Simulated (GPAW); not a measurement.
# Cubic GaN: how far a 2 eV scissors shift lowers the electronic dielectric constant

Semilocal density-functional theory gives GaN too small a band gap. A common remedy is the scissors correction, which moves all empty bands up by the same energy. The refractive index then changes too, and anyone using the computed index for an optical layer needs to know by how much. For the zinc-blende phase the fall can be estimated from two points of the uncorrected spectrum. The first attempt below contains an error, which a check exposes and which is then corrected.

## From the sum over transitions to one oscillator

For a static field, in Gaussian units and with both spins counted,

$$\varepsilon(0)-1=\frac{16\pi e^2}{N_kV}\sum_{\mathbf k,v,c}\frac{|\langle c|x|v\rangle|^2}{E_c-E_v},$$

where $V$ is the cell volume and $N_k$ the number of k-points. Let $j$ stand for one vertical transition, with energy $E_j$ and position element $x_j$. At photon energy $E$, the resonant and antiresonant terms replace $1/E_j$ by

$$\frac12\left(\frac1{E_j-E}+\frac1{E_j+E}\right)=\frac{E_j}{E_j^2-E^2}.$$

With $s_j=16\pi e^2|x_j|^2/(N_kVE_j)$, the share of transition $j$ in $\varepsilon(0)-1$, this gives

$$\varepsilon(E)-1=\sum_j s_j\,\frac{E_j^2}{E_j^2-E^2}.$$

The main approximation is to give every transition the same energy $E_0$. The sum then collapses to

$$\varepsilon(E)-1=\left(\varepsilon(0)-1\right)\frac{E_0^2}{E_0^2-E^2}.$$

Taken at a photon energy $E_b$ below the edge, this fixes $E_0$:

$$q=\frac{\varepsilon(0)-1}{\varepsilon(E_b)-1}=1-\frac{E_b^2}{E_0^2},\qquad E_0=\frac{E_b}{\sqrt{1-q}}.$$

| quantity | symbol | value | unit | origin |
| --- | --- | --- | --- | --- |
| origin of the cell | $\text{cell}$ | relaxed in a database (semilocal DFT) | – | structure |
| k-point mesh of the calculation | $\mathbf{k}$ | 16×16×16 | – | setting of the run |
| Lorentzian broadening of the spectrum | $\eta$ | 0.1 | eV | setting of the run |
| least direct gap on the mesh | $E_g^{dir}$ | 1.502 | eV | computed [1] |
| scissors shift | $\Delta$ | 2 | eV | chosen condition |
| static ε₁, unshifted, without local fields | $\varepsilon(0)$ | 6.3010 | – | computed [2] |
| photon energy below the edge | $E_b$ | 0.7479 | eV | chosen condition |
| ε₁ there, unshifted | $\varepsilon(E_b)$ | 6.4575 | – | computed [2] |
| static ε₁, unshifted, with local fields (RPA) | $\varepsilon_{LF}(0)$ | 6.091 | – | computed [2] |

[1] Computed: GPAW 26.7.0, DFT, RPBE, plane-wave PAW (GPAW data sets), scalar-relativistic, bands on a dense mesh at fixed density.

[2] Computed: GPAW 26.7.0, DFT, RPBE, plane-wave PAW (GPAW data sets), scalar-relativistic, linear-response TDDFT, optical limit.

The numbers, first without local fields (the microscopic fields that vary within the cell), are

$$q=\frac{6.3010-1}{6.4575-1}=0.97132,$$

$$E_0=\frac{0.7479\ \text{eV}}{\sqrt{1-0.97132}}=4.42\ \text{eV}.$$

The shift $\Delta$ changes the oscillator energy from $E_0$ to $E_0+\Delta$, with the ratio

$$f=\frac{E_0}{E_0+\Delta}=\frac{4.42\ \text{eV}}{(4.42+2)\ \text{eV}}=0.6885.$$

## Applying the shift

Optical spectra are often written with momentum elements. The link $p_{cv}=im\omega_{cv}x_{cv}$, with $\hbar\omega_{cv}=E_j$, gives

$$\frac{|x_j|^2}{E_j}=\frac{\hbar^2}{m^2}\frac{|p_j|^2}{E_j^3}.$$

The scissors operator leaves the orbitals alone, so the momentum elements stay fixed and only the denominator changes. The susceptibility is therefore scaled by the cube of $f$:

$$\varepsilon_\Delta(0)=1+(6.3010-1)\times0.6885^3=2.730.$$

## A bound that is broken

The original sum offers a check. With unchanged orbitals the position elements are unchanged, and each share is multiplied by $E_j/(E_j+\Delta)$. This factor is smallest for the lowest transition. Putting all the strength at the least direct gap therefore gives a lower bound:

$$\varepsilon_{\min}=1+\frac{(6.3010-1)\times1.502}{1.502+2}=1+\frac{7.962}{3.502}=3.274.$$

The value 2.730 lies below it, although both calculations claim to keep the same orbitals.

The fault is in the link between momentum and position. What couples to a uniform light field is the velocity, $(i/\hbar)[H,x]$, whose element between $v$ and $c$ is $(i/\hbar)E_jx_j$. For a local potential this equals $p_j/m$. The scissors operator acts differently on filled and empty states, so it is non-local and does not commute with $x$. After the shift the velocity element is $(i/\hbar)(E_j+\Delta)x_j$. The elements of $-i\hbar\nabla$ are indeed unchanged, but they no longer give the velocity.

The absorption shows the same fault. The imaginary part of the dielectric function is

$$\varepsilon_2(E)=\frac{8\pi^2e^2}{N_kV}\sum_j|x_j|^2\,\delta(E_j-E).$$

With $x_j$ fixed, a rigid shift moves this spectrum up and keeps its height. The cubic rule would lower the height, with no change in the orbitals to account for it.

## The corrected values

One power of $f$ remains:

$$\varepsilon_\Delta(0)=1+(6.3010-1)\times0.6885=4.650.$$

This respects the bound. Assuming the same factor for the constant with local fields,

$$\varepsilon_{\Delta,LF}(0)=1+(6.091-1)\times0.6885=4.505.$$

Since $n=\sqrt{\varepsilon}$ in the transparent region, the refractive index falls by

$$-\frac{\delta n}{n}=100\,\%\times\left(1-\sqrt{\frac{4.505}{6.091}}\right)=14\,\%.$$

| quantity | by hand | reference | unit | hand value less reference |
| --- | --- | --- | --- | --- |
| without local fields, against the sum over states with shifted bands | 4.650 | 4.992 (a) | – | −0.34 (−6.9 %) |
| with local fields, against the RPA calculation with shifted bands | 4.505 | 4.822 (a) | – | −0.32 (−6.6 %) |

(a) Full calculation, as in [2].

## Why the estimate falls too far

The references are fuller calculations with the same orbitals and the same shift. They test the single oscillator, not the agreement of either result with a measured crystal. With local fields the estimated fall in the dielectric constant is about 1.6, against about 1.3 in the fuller calculation. A miss of under 7 % in the constant is thus an excess of about a quarter in the fall itself.

The sign of the miss can be shown. Let angle brackets denote an average weighted by the shares $s_j$. For small $E_b$, dispersion fixes $1/E_0^2=\langle1/E_j^2\rangle$, while the shift requires $\langle1/(1+\Delta/E_j)\rangle$. This function is convex in $1/E_j$, so

$$\left\langle\frac1{1+\Delta/E_j}\right\rangle\ge\frac1{1+\Delta\langle1/E_j\rangle}\ge\frac1{1+\Delta/E_0}=f.$$

The last step holds because a mean never exceeds the root mean square. A finite $E_b$ gives low transitions still more weight and strengthens the inequality. Dispersion therefore places the oscillator too low for this purpose whenever the strength is spread over energy.

The size follows from the compared values. They imply a factor of about 0.75 both with and without local fields, which supports using one factor for both. For a 2 eV shift this corresponds to an oscillator near 6 eV, more than a third above the fitted one.

## What limits the answer

For this chosen shift, the electronic dielectric constant with local fields falls by about 1.6 in the one-oscillator estimate and by about 1.3 in the fuller calculation. Through the square root of the constant, the refractive index falls by 14 % in the estimate and by about 11 % in the fuller calculation. Neither is a complete prediction for cubic GaN: the shift is not a computed self-energy, and the electron–hole attraction, absent from both, would raise the constant again.

The limiting input is the oscillator energy. From the formula for $f$,

$$\frac{d\ln(\varepsilon_\Delta-1)}{d\ln E_0}=\frac{\Delta}{E_0+\Delta}\approx0.3.$$

An oscillator energy a tenth higher raises the shifted susceptibility by about three per cent. A shift a tenth larger lowers it by about the same amount, because $f$ depends only on the ratio of the two energies.

Measured cost of this study's runs, whether or not they are used above (GPAW, RPBE, GaN, 2 atoms, cutoff 400 eV), all on 1 thread of Intel Xeon Platinum 8375C at 2.90GHz (Ice Lake), shared host:

| run | k-mesh | local-field cutoff | runs | wall time |
| --- | --- | --- | --- | --- |
| SCF | 9×9×9 | – | 1 | 3.1 s |
| states at fixed density | 16×16×16 | – | 1 | 13 s |
| dielectric function | 16×16×16 | 50 eV | 2 | 3.4 s each |

Each time is that of one step. Some steps read the files of earlier runs, which need not all be listed here.

[Starting structures of one or more of these runs were taken from the Materials Project.]
